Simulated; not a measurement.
**V_F in Rb2SiF6 (Fm-3m), charge 0**

How does the lattice of Rb2SiF6 (Fm-3m) respond to V_F at charge 0, and which states lie at the filling edge? The model is a cell of 72 host atoms with 1 F taken out.

Main program and level: unnamed code; plane-wave PAW DFT, PBEsol and LDA; relaxation and single points of a defect supercell.

### Step 1. The structure

The cell holds 71 atoms: 16 Rb, 8 Si and 47 F. Its edges and angles: a = 11.901 Å, b = 11.901 Å, c = 11.901 Å, α = 60.0°, β = 60.0°, γ = 60.0°. It derives from Rb2SiF6 (space group Fm-3m). Nearest the centre at fractional (0.399, 0.399, 0.601): Si65 at 1.71 Å, F51 at 2.41 Å, F35 at 2.41 Å, F21 at 2.41 Å, F43 at 2.41 Å, Rb10 at 3.00 Å, Rb46 at 3.00 Å, Rb1 at 3.00 Å.

As a file:

```xyz
71
Lattice="0.0000 8.4154 8.4154 8.4154 0.0000 8.4154 8.4154 8.4154 0.0000" Properties=species:S:1:pos:R:3 pbc="T T T"
Rb    6.3115    6.3115    6.3115
Rb    2.1038    2.1038    2.1038
Si    0.0000    0.0000    0.0000
F     4.2077    6.7095    4.2077
F     4.2077    4.2077    1.7058
F     4.2077    4.2077    6.7095
F     4.2077    1.7058    4.2077
F     6.7095    4.2077    4.2077
F     1.7058    4.2077    4.2077
Rb   10.5192   10.5192    6.3115
Rb    6.3115    6.3115    2.1038
Si    4.2077    4.2077    0.0000
F     8.4154   10.9172    4.2077
F     8.4154    8.4154    1.7058
F     8.4154    5.9135    4.2077
F    10.9172    8.4154    4.2077
F     5.9135    8.4154    4.2077
Rb   10.5192    6.3115   10.5192
Rb    6.3115    2.1038    6.3115
Si    4.2077    0.0000    4.2077
F     8.4154    6.7095    8.4154
F     8.4154    4.2077    5.9135
F     8.4154    4.2077   10.9172
F     8.4154    1.7058    8.4154
F    10.9172    4.2077    8.4154
F     5.9135    4.2077    8.4154
Rb   14.7269   10.5192   10.5192
Rb   10.5192    6.3115    6.3115
Si    8.4154    4.2077    4.2077
F    12.6231   10.9172    8.4154
F    12.6231    8.4154    5.9135
F    12.6231    8.4154   10.9172
F    12.6231    5.9135    8.4154
F    15.1249    8.4154    8.4154
F    10.1212    8.4154    8.4154
Rb    6.3115   10.5192   10.5192
Rb    2.1038    6.3115    6.3115
Si    0.0000    4.2077    4.2077
F     4.2077   10.9172    8.4154
F     4.2077    8.4154    5.9135
F     4.2077    8.4154   10.9172
F     4.2077    5.9135    8.4154
F     6.7095    8.4154    8.4154
F     1.7058    8.4154    8.4154
Rb   10.5192   14.7269   10.5192
Rb    6.3115   10.5192    6.3115
Si    4.2077    8.4154    4.2077
F     8.4154   15.1249    8.4154
F     8.4154   12.6231    5.9135
F     8.4154   12.6231   10.9172
F     8.4154   10.1212    8.4154
F    10.9172   12.6231    8.4154
F     5.9135   12.6231    8.4154
Rb   10.5192   10.5192   14.7269
Rb    6.3115    6.3115   10.5192
Si    4.2077    4.2077    8.4154
F     8.4154   10.9172   12.6231
F     8.4154    8.4154   10.1212
F     8.4154    8.4154   15.1249
F     8.4154    5.9135   12.6231
F    10.9172    8.4154   12.6231
F     5.9135    8.4154   12.6231
Rb   14.7269   14.7269   14.7269
Rb   10.5192   10.5192   10.5192
Si    8.4154    8.4154    8.4154
F    12.6231   15.1249   12.6231
F    12.6231   12.6231   10.1212
F    12.6231   12.6231   15.1249
F    12.6231   10.1212   12.6231
F    15.1249   12.6231   12.6231
F    10.1212   12.6231   12.6231
```

Screening for the image-charge correction: ε∞ = 1.95, ε0 = 5.53, computed on the host (DFPT, PBEsol).

The cell's shortest repeat is 11.9 Å.

The run is spin-polarised, with the moment locked to 1 μB.

### Step 2. Relaxing the atoms, PBEsol

Each atom starts 0.05 Å or so off its site in a random direction: a symmetric start keeps its symmetry, and would miss off-centre moves and Jahn–Teller distortions. Forces are taken at one point at (¼, ¼, ¼). The electron count is odd, so at least one spin is unpaired; this run locks the moment at 1 μB.

Input file q0_M1.relax/input.yaml:

```yaml
crystal:
  lattice:
    - [0.0, 4.20768882, 4.20768882]
    - [4.20768882, 0.0, 4.20768882]
    - [4.20768882, 4.20768882, 0.0]
  atoms:
    - { symbol: Rb, position: [0.75, 0.75, 0.75] }
    - { symbol: Rb, position: [0.25, 0.25, 0.25] }
    - { symbol: Si, position: [0.0, 0.0, 0.0] }
    - { symbol: F, position: [0.79729452, 0.20270548, 0.79729452] }
    - { symbol: F, position: [0.20270548, 0.20270548, 0.79729452] }
    - { symbol: F, position: [0.79729452, 0.79729452, 0.20270548] }
    - { symbol: F, position: [0.20270548, 0.79729452, 0.20270548] }
    - { symbol: F, position: [0.20270548, 0.79729452, 0.79729452] }
    - { symbol: F, position: [0.79729452, 0.20270548, 0.20270548] }
  supercell: [2, 2, 2]
  defects: [{ vacancy: 14 }]
basis:
  ecutwfc: 420
  xc_grid: 2
hamiltonian:
  xc: pbesol
kpoints:
  mp_grid: { grid: [1, 1, 1], shift: [0.25, 0.25, 0.25] }
magnetization:
  spin_polarized: true
  initial_magnetization: 1
  spin_locking: { lock_magnetization: hard }
scf:
  occupations: { method: fixed }
  max_iter: 60
output:
  forces: true
  charged_corrections: { epsilon: 1.95, static_epsilon: 5.53 }
relax:
  f_tol: 0.02
  max_steps: 80
  random_displacement: { amplitude: 0.05, seed: 335 }
checkpoint:
  write: "../q0_M1.relax.run"
  compress: false
  write_wavefunctions: true
  write_every: 100000
```

On the command line:

```console
> dft run input.yaml --threads 4 --pin off --max-ram 6594MiB --backend cpu --events-out ev --progress --plain --runs-dir out
```

Numbers of over 12 decimals in the logs are rounded to 6 here.

What it wrote:

```text
[... repeated set-up lines and file paths are left out, and long positions are rounded to six places ...]
Engine: dft, x86_64-unknown-linux-gnu
Pseudopotentials: kind: paw
Pseudopotential: Rb, paw, valence charge 9, recommended cutoff 420 eV (normal), Rb.paw
Pseudopotential: Si, paw, valence charge 4, recommended cutoff 420 eV (normal), Si.paw
Pseudopotential: F, paw, valence charge 7, recommended cutoff 420 eV (normal), F.paw
Functional definition: PBEsol
  exchange = pbesol_x
  correlation = pbesol_c
Crystal: 71 atoms, lattice volume = 1191.930 Å³
Basis set: ecut = 420 eV, 23289 PW (Γ), exchange–correlation on 160×160×160 points (8 copies of the dense FFT grid, shifted against one another)
Bands: 324, of which v1, the nominal top of the filled ones, is band 253 counted from 1 (252 counted from 0)
Symmetry: 1 space group operations
k-points: 1
Non-local potential: Rb, projectors of the file, l = 0: 3, l = 1: 2, l = 2: 2
Non-local potential: Si, projectors of the file, l = 0: 2, l = 1: 2, l = 2: 2
Non-local potential: F, projectors of the file, l = 0: 2, l = 1: 2, l = 2: 1
PAW form: soft (Blöchl's): semilocal exchange-correlation on the pseudo side does not see the compensation charge
PAW frozen core: Rb, regenerated for the run's functional, and the local potential with it (the file was generated under x = pbe(κ = 0.804, μ = 0.219515), c = pbe(β = 0.066725))
PAW frozen core: Si, regenerated for the run's functional, and the local potential with it (the file was generated under x = pbe(κ = 0.804, μ = 0.219515), c = pbe(β = 0.066725))
PAW frozen core: F, regenerated for the run's functional, and the local potential with it (the file was generated under x = pbe(κ = 0.804, μ = 0.219515), c = pbe(β = 0.066725))
PAW one-centre angular grid: Rb, 110 points (default); XC on 64 Gauss nodes
PAW one-centre angular grid: Si, 110 points (default); XC on 64 Gauss nodes
PAW one-centre angular grid: F, 110 points (default); XC on 64 Gauss nodes
Initial density: superposition of atomic densities (chi_scale 0.1, normalization cell, long waves kept (reshape's long-wave potential 0.20 eV rms))
Starting moments: Σ|m| = 1 μB on 71 of 71 sites
Initial wavefunctions: pseudopotential atomic-orbital guess
Functional: x = pbesol(κ = 0.804, μ = 0.123457), c = pbesol(β = 0.046)
SCF iter   1: F=—  HF=-94199.716907 eV  |F-HF|=—  |Δ(HF+E_count)|=         —  Δρ=4.32e-2 (↑4.32e-2 ↓4.28e-2)  dr2=1.10e2  dr2_m=1.05e-1  M=1.000 μB ∫|m|=1.048 μB  β_m=0.30  ethr=3.10e-3  ⟨swp⟩=5.0  Hψ=2296  notcnv=0  defer=138
preconditioner: auto → Resta (q_TF=auto, 2.364 Å⁻¹)  ε∞=3.3  [insulator: Δε(μ)=2.281 eV  Ē_g=15.139 eV  n_scr=282 (ndim 8)  ℏωp=22.9 eV  f_vac=0.073  ε∞_Penn≈3.3]
spin=Collinear: Resta preconditioning applied to the charge; magnetization (m = ρ↑ − ρ↓) channel mixes plain (no charge-response kernel on spin).
SCF iter   2: F=—  HF=-94173.986381 eV  |F-HF|=—  |Δ(HF+E_count)|=    2.57e1  Δρ=2.11e-2 (↑2.11e-2 ↓2.10e-2)  dr2=4.08e1  dr2_m=7.43e-2  M=1.000 μB ∫|m|=1.041 μB  β_m=0.47  ethr=3.10e-3  ⟨swp⟩=3.0  Hψ=1140  notcnv=0  defer=137
SCF iter   3: F=—  HF=-94158.067881 eV  |F-HF|=—  |Δ(HF+E_count)|=    1.59e1  Δρ=7.50e-3 (↑7.50e-3 ↓7.47e-3)  dr2=5.67e0  dr2_m=1.76e-2  M=1.000 μB ∫|m|=1.083 μB  β_m=0.57  ethr=3.10e-3  ⟨swp⟩=3.5  Hψ=1119  notcnv=0  defer=138
SCF iter   4: F=—  HF=-94155.883802 eV  |F-HF|=—  |Δ(HF+E_count)|=    2.18e0  Δρ=3.55e-3 (↑3.51e-3 ↓3.55e-3)  dr2=5.84e-1  dr2_m=1.54e-3  M=1.000 μB ∫|m|=1.031 μB  β_m=0.79  ethr=1.12e-3  ⟨swp⟩=3.0  Hψ=1187  notcnv=0  defer=139
SCF iter   5: F=—  HF=-94155.879187 eV  |F-HF|=—  |Δ(HF+E_count)|=   4.62e-3  Δρ=1.30e-3 (↑1.30e-3 ↓1.27e-3)  dr2=5.74e-2  dr2_m=3.57e-5  M=1.000 μB ∫|m|=1.024 μB  β_m=0.74  ethr=1.16e-4  ⟨swp⟩=3.5  Hψ=1109  notcnv=0  defer=139
SCF iter   6: F=—  HF=-94155.878738 eV  |F-HF|=—  |Δ(HF+E_count)|=   4.49e-4  Δρ=4.73e-4 (↑4.57e-4 ↓4.73e-4)  dr2=1.13e-2  dr2_m=1.62e-5  M=1.000 μB ∫|m|=1.022 μB  β_m=0.81  ethr=1.14e-5  ⟨swp⟩=3.0  Hψ=1076  notcnv=0  defer=139
SCF iter   7: F=—  HF=-94155.886283 eV  |F-HF|=—  |Δ(HF+E_count)|=   7.55e-3  Δρ=1.42e-4 (↑1.42e-4 ↓1.39e-4)  dr2=1.48e-3  dr2_m=8.04e-6  M=1.000 μB ∫|m|=1.022 μB  β_m=0.89  ethr=2.25e-6  ⟨swp⟩=3.5  Hψ=982  notcnv=0  defer=139
SCF iter   8: F=—  HF=-94155.889927 eV  |F-HF|=—  |Δ(HF+E_count)|=   3.64e-3  Δρ=1.12e-4 (↑1.12e-4 ↓1.11e-4)  dr2=3.86e-4  dr2_m=7.72e-7  M=1.000 μB ∫|m|=1.021 μB  β_m=0.78  ethr=2.94e-7  ⟨swp⟩=2.5  Hψ=1126  notcnv=0  defer=139
SCF iter   9: F=—  HF=-94155.890043 eV  |F-HF|=—  |Δ(HF+E_count)|=   1.16e-4  Δρ=2.88e-5 (↑2.88e-5 ↓2.64e-5)  dr2=2.88e-5  dr2_m=3.52e-7  M=1.000 μB ∫|m|=1.021 μB  β_m=0.81  ethr=7.64e-8  ⟨swp⟩=2.0  Hψ=991  notcnv=0  defer=139
SCF iter  10: F=-94155.890101 eV  HF=-94155.890097 eV  |F-HF|=3.99e-6  |Δ(HF+E_count)|=   5.39e-5  Δρ=7.04e-6 (↑7.04e-6 ↓6.27e-6)  dr2=1.84e-6  dr2_m=1.61e-8  M=1.000 μB ∫|m|=1.021 μB  ethr=1.98e-9  ⟨swp⟩=4.5  Hψ=1809  notcnv=0
SCF 1 converged in 10 iterations: F = -94155.890101 eV  dr2 = 1.84e-6
  greatest PAW one-centre occupation: 0.973 electrons in one spin orbital (limit 2), on the Rb atom at site 45 (counted from 0), in its partial waves of l = 0
relax step   1: F+E_penalty+E_count = -94155.89010054 eV  Δ(F+E_penalty+E_count) = +0.000e0 eV  max|allowed force component| = 2.359e0 eV/Å  Δτ_max = 0.0000 Å  (10 SCF iters, dr2 threshold 1.00e-5 eV, accepted)
[... the SCF cycles and remarks between the steps are left out from here to the last step ...]
relax step   2: F+E_penalty+E_count = -94156.45079185 eV  Δ(F+E_penalty+E_count) = -5.607e-1 eV  max|allowed force component| = 1.328e0 eV/Å  Δτ_max = 0.1923 Å  (7 SCF iters, dr2 threshold 1.00e-4 eV, accepted)
relax step   3: F+E_penalty+E_count = -94156.69141241 eV  Δ(F+E_penalty+E_count) = -2.406e-1 eV  max|allowed force component| = 9.775e-1 eV/Å  Δτ_max = 0.2000 Å  (7 SCF iters, dr2 threshold 1.00e-4 eV, accepted)
relax step   4: F+E_penalty+E_count = -94156.88661039 eV  Δ(F+E_penalty+E_count) = -1.952e-1 eV  max|allowed force component| = 5.262e-2 eV/Å  Δτ_max = 0.1295 Å  (5 SCF iters, dr2 threshold 1.00e-4 eV, accepted)
relax step   5: F+E_penalty+E_count = -94156.88663916 eV  Δ(F+E_penalty+E_count) = -2.877e-5 eV  max|allowed force component| = 5.267e-2 eV/Å  Δτ_max = 0.0000 Å  (5 SCF iters, accepted)
SCF iter   1: F=—  HF=-94156.902175 eV  |F-HF|=—  |Δ(HF+E_count)|=         —  Δρ=1.87e-3 (↑1.87e-3 ↓1.82e-3)  dr2=4.17e-2  dr2_m=4.77e-4  M=1.000 μB ∫|m|=1.023 μB  β_m=0.30  ethr=9.56e-5  ⟨swp⟩=5.0  Hψ=1794  notcnv=0  defer=139
SCF iter   2: F=—  HF=-94156.898195 eV  |F-HF|=—  |Δ(HF+E_count)|=   3.98e-3  Δρ=1.27e-3 (↑1.27e-3 ↓1.25e-3)  dr2=1.88e-2  dr2_m=2.44e-4  M=1.000 μB ∫|m|=1.023 μB  β_m=0.60  ethr=8.25e-6  ⟨swp⟩=2.0  Hψ=680  notcnv=0  defer=139
SCF iter   3: F=—  HF=-94156.897283 eV  |F-HF|=—  |Δ(HF+E_count)|=   9.12e-4  Δρ=1.25e-4 (↑1.23e-4 ↓1.25e-4)  dr2=2.78e-4  dr2_m=3.31e-6  M=1.000 μB ∫|m|=1.022 μB  β_m=0.71  ethr=3.71e-6  ⟨swp⟩=2.5  Hψ=959  notcnv=0  defer=139
SCF iter   4: F=—  HF=-94156.897398 eV  |F-HF|=—  |Δ(HF+E_count)|=   1.15e-4  Δρ=5.01e-5 (↑5.01e-5 ↓4.85e-5)  dr2=6.79e-5  dr2_m=1.37e-7  M=1.000 μB ∫|m|=1.022 μB  β_m=0.67  ethr=5.51e-8  ⟨swp⟩=2.5  Hψ=983  notcnv=0  defer=135
SCF iter   5: F=—  HF=-94156.898832 eV  |F-HF|=—  |Δ(HF+E_count)|=   1.43e-3  Δρ=1.16e-5 (↑1.08e-5 ↓1.16e-5)  dr2=4.37e-6  dr2_m=3.31e-8  M=1.000 μB ∫|m|=1.022 μB  β_m=0.76  ethr=1.34e-8  ⟨swp⟩=2.0  Hψ=981  notcnv=0  defer=126
SCF iter   6: F=—  HF=-94156.898833 eV  |F-HF|=—  |Δ(HF+E_count)|=   1.81e-6  Δρ=4.40e-6 (↑4.40e-6 ↓4.31e-6)  dr2=7.19e-7  dr2_m=4.91e-9  M=1.000 μB ∫|m|=1.022 μB  β_m=0.87  ethr=8.65e-10  ⟨swp⟩=2.5  Hψ=982  notcnv=0  defer=126
SCF iter   7: F=—  HF=-94156.898834 eV  |F-HF|=—  |Δ(HF+E_count)|=   4.19e-7  Δρ=3.06e-6 (↑3.06e-6 ↓3.06e-6)  dr2=2.65e-7  dr2_m=1.31e-10  M=1.000 μB ∫|m|=1.022 μB  β_m=0.72  ethr=1.42e-10  ⟨swp⟩=2.0  Hψ=981  notcnv=0  defer=127
SCF iter   8: F=-94156.898834 eV  HF=-94156.898834 eV  |F-HF|=1.09e-8  |Δ(HF+E_count)|=   4.29e-8  Δρ=4.86e-7 (↑4.71e-7 ↓4.86e-7)  dr2=1.14e-8  dr2_m=8.80e-11  M=1.000 μB ∫|m|=1.022 μB  ethr=1.98e-11  ⟨swp⟩=4.0  Hψ=1902  notcnv=0
SCF 6 converged in 8 iterations: F = -94156.898834 eV  dr2 = 1.14e-8
relax step   6: F+E_penalty+E_count = -94156.89883370 eV  Δ(F+E_penalty+E_count) = -1.219e-2 eV  max|allowed force component| = 9.287e-3 eV/Å  Δτ_max = 0.0494 Å  (8 SCF iters, accepted)
NSCF: frozen V_eff on 1 k-points
the band table was solved once a step of the walk had ended and its energy, with any forces and stress, was formed, with the checks that follow a solve (3076 applications of the Hamiltonian). They found nothing against the state; [...]
SCF converged after 8 iterations
Stability checked in part: among states of this total moment the steps that led to this state did not find it unstable. No probe was made; neither looks for a lower state of another moment (fixed_total_moment; see scf.lower_state_search)
Magnetization: 1.0000 μB (253.0000 up, 252.0000 down)
Absolute magnetization: 1.0231 μB (∫|ρ↑−ρ↓|, with the PAW one-centre terms)
Spin contamination: 0.0012 ħ² per cell (⟨S²⟩ above its minimum at these occupations)
Per-site moments (μB) at R_I (Å): [(0.0050452, 1.222684), (4.887188884862981e-5, 1.233121), (1.1788748162056194e-5, 0.703463), [... 68 left out ...]
Free energy (F): -94156.898834 eV
Harris-Foulkes:  -94156.898834 eV  (|F-HF|=1.09e-8)
Internal energy: -94156.898834 eV  (E = F + TS)
E sigma→0 (E₀):  -94156.898834 eV
Fermi energy:    5.676761 (↑ 5.676761, ↓ 0.717746) eV
--- Per-component energies (eV) ---
  E_band       = -3388.597655
  E_kinetic    = 13215.818605
  E_local      = -42986.088046  (includes V_loc(G=0)·N_el)
  E_nonlocal   = 6433.265303
  E_hartree    = 15523.996576
  E_xc         = -6233.524825
  E_vxc        = -7365.151744  (∫ρ·V_xc dr)
  E_paw        = -54209.770717  (= ΣΔE_a)
  E_vpaw       = -3734.534631  (= ΣTr[D̂ρ^β])
  E_aug_tail   = 0.094701  (compensation charges beyond the density's cutoff)
  E_ewald      = -25904.916451
  E_core_change = 4.226021  (= ΣΔE_core)
  E_smearing   = -0.000000  (= −TS)
  E_closure    = -0.000000  (closes the sum)
  Σ components = -94156.898834   (vs F -94156.898834, Δ=0.00e0)
--- Forces (eV/Å), atoms counted from 1 ---
  atom   1  Rb     0.00255418     0.00348674     0.00149269
  atom   2  Rb    -0.00029054    -0.00097892    -0.00063565
  [... 7 atoms left out ...]
  atom  10  Rb    -0.00105782    -0.00001020     0.00069013
  [... 10 atoms left out ...]
  atom  21  F     -0.00030613     0.00008615    -0.00042630
  [... 6 atoms left out ...]
  atom  28  Rb    -0.00194806     0.00108604     0.00085367
  [... 6 atoms left out ...]
  atom  35  F      0.00008495    -0.00142600    -0.00429498
  [... 7 atoms left out ...]
  atom  43  F      0.00082008     0.00056439     0.00300157
  [... 2 atoms left out ...]
  atom  46  Rb     0.00054239    -0.00329534     0.00038776
  [... 4 atoms left out ...]
  atom  51  F      0.00072074    -0.00025745    -0.00147021
  [... 6 atoms left out ...]
  atom  58  F      0.00433434     0.00051789    -0.00172470
  [... 6 atoms left out ...]
  atom  65  Si     0.00006687    -0.00055779     0.00928667
  [... 6 atoms left out ...]
  max |Σ_I F_I| component: 4.99e-6 eV/Å
--- Band table (eV) ---
  k-point 0 ↑: bands = ["-21.6207", "-21.5368", "-21.5065", "-21.5048", [... 316 left out ...] "13.2495", "13.2552", "13.2662", "13.2718"]
  k-point 0 ↓: bands = ["-21.6192", "-21.5354", "-21.5053", "-21.5039", [... 316 left out ...] "13.2535", "13.2581", "13.2713", "13.2762"]
--- Relaxed structure (6 steps of the walk, 6 accepted, 0 SCFs on fresh bases) ---
  F+E_penalty+E_count = -94156.89883370 eV   max|allowed force component| = 9.287e-3 eV/Å
  atoms:
    - { symbol: Rb, position: [0.374889, 0.375810, 0.371860] }
    - { symbol: Rb, position: [0.125027, 0.125619, 0.124706] }
    [... 7 atoms left out ...]
    - { symbol: Rb, position: [0.374944, 0.375654, 0.876985] }
    [... 10 atoms left out ...]
    - { symbol: F, position: [0.393471, 0.600182, 0.400199] }
    [... 6 atoms left out ...]
    - { symbol: Rb, position: [0.122641, 0.628001, 0.624594] }
    [... 6 atoms left out ...]
    - { symbol: F, position: [0.394568, 0.600793, 0.605350] }
    [... 7 atoms left out ...]
    - { symbol: F, position: [0.598863, 0.393603, 0.400533] }
    [... 2 atoms left out ...]
    - { symbol: Rb, position: [0.627687, 0.123019, 0.624828] }
    [... 4 atoms left out ...]
    - { symbol: F, position: [0.599986, 0.394187, 0.605676] }
    [... 6 atoms left out ...]
    - { symbol: F, position: [0.598459, 0.597773, 0.400951] }
    [... 6 atoms left out ...]
    - { symbol: Si, position: [0.496738, 0.497185, 0.502931] }
    [... 6 atoms left out ...]
```

Run time: 3.3 min. Hardware: 4 threads of Intel Xeon Platinum 8488C (Sapphire Rapids), shared host; peak memory 4.1 GiB.

Step by step:

| step | energy less that of the first step (eV) | largest force component (eV/Å) |
| --- | --- | --- |
| 1 | 0.0000 | 2.3592 |
| 2 | -0.5607 | 1.3279 |
| 3 | -0.8013 | 0.9775 |
| 4 | -0.9965 | 0.0526 |
| 5 | -0.9965 | 0.0527 |
| 6 | -1.0087 | 0.0093 |

The atoms that moved most (Å, from the sites as typed, ahead of the random displacement, the mean shift of all atoms taken out):

| atom | dx | dy | dz | length |
| --- | --- | --- | --- | --- |
| F43 | -0.029 | -0.002 | -0.063 | 0.069 |
| F21 | 0.001 | -0.027 | -0.053 | 0.059 |
| F51 | -0.004 | 0.028 | -0.048 | 0.056 |
| F58 | -0.013 | -0.001 | -0.054 | 0.055 |
| Si65 | -0.001 | 0.001 | -0.050 | 0.050 |
| F35 | 0.027 | 0.003 | -0.038 | 0.047 |
| F17 | 0.001 | 0.006 | 0.033 | 0.034 |
| Rb1 | -0.022 | -0.024 | 0.007 | 0.033 |

The largest force component ends at 0.0093 eV/Å, within the tolerance of 0.02 eV/Å. The energy fell by 1.01 eV, counted from the randomly displaced start.

Neighbours of the ideal centre at the end:

| atom | distance (Å) |
| --- | --- |
| Si65 | 1.655 |
| F43 | 2.387 |
| F51 | 2.396 |
| F21 | 2.397 |
| F35 | 2.406 |
| Rb10 | 3.028 |
| Rb46 | 3.029 |
| Rb28 | 3.033 |
| Rb1 | 3.034 |

(Part 1 of 3 ends here.)

[Logs are printed without paths, hosts, clocks, repeated set-up lines and the standing remarks that a program may print on its own settings, such as how far it seeks lower states.]

[Hosts, paths, dates, database ids (printed as entryN), source tags and the programs' standing remarks are cut or masked in the printed files.]

[A defect's name tells the site on which it was built; relaxed atoms can leave that site.]

[For some hosts the program warned that the k-mesh of the response run may be too coarse for force constants and the static dielectric constant; such warnings are not shown here.]
